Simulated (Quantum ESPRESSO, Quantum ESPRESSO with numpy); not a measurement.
Records of electronic-structure calculations.

### Band extrema and thermoelectric coefficients of KBr

It takes space group Pm-3m (No. 221, cubic). Conventional cell: a = 3.827 Å, b = 3.827 Å, c = 3.827 Å, α = 90.00°, β = 90.00°, γ = 90.00°. K has 8 Br at 3.31 Å nearest. Nearest to Br lie 8 K at 3.31 Å. Farther neighbours and most contacts between anions are not listed.

```yaml
method: DFT LDA, scalar-relativistic, plane waves, PseudoDojo norm-conserving pseudopotentials
program: Quantum ESPRESSO 7.5 and Quantum ESPRESSO with numpy post-processing
settings_of_one_run: cutoff 72 Ry, 6×6×6 k-mesh, fixed occupations, SCF threshold 1.00e-11 Ry
cost: 6 runs, 2.1 min in all on 4 MPI ranks of Arm Neoverse V1, shared host (the runs of this entry)
notes: Semilocal functionals usually give gaps that are too small, and light masses that are too light along with them. Spin–orbit coupling is left out, which can shift and split bands of the heavier elements.
gap: 4.034 eV, indirect
valence_band_maximum: M
conduction_band_minimum: Γ
electron_masses_m: 0.301, 0.301, 0.301
hole_masses_m: 0.377, 2.73, 2.73
hole_valleys: 3
seebeck_coefficient_at_300_k_n_type_1e19_cm_minus3_x_y_z: -159, -159, -159 µV/K
seebeck_coefficient_at_300_k_p_type_1e19_cm_minus3_x_y_z: 445, 445, 445 µV/K
```

KBr has an indirect gap of 4.03 eV at this level, from M to Γ, with conductivity masses of 0.30 mₑ (from the curvature) for electrons and 0.89 mₑ for holes. The conduction valley is nearly isotropic.

[Launcher and loader lines and one remark on files are left out of these logs.]

[Logs are printed without paths, hosts, clocks, repeated set-up lines and the standing remarks that a program may print on its own settings, such as how far it seeks lower states.]

[Hosts, paths, dates, database ids (printed as entryN), source tags and the programs' standing remarks are cut or masked in the printed files.]
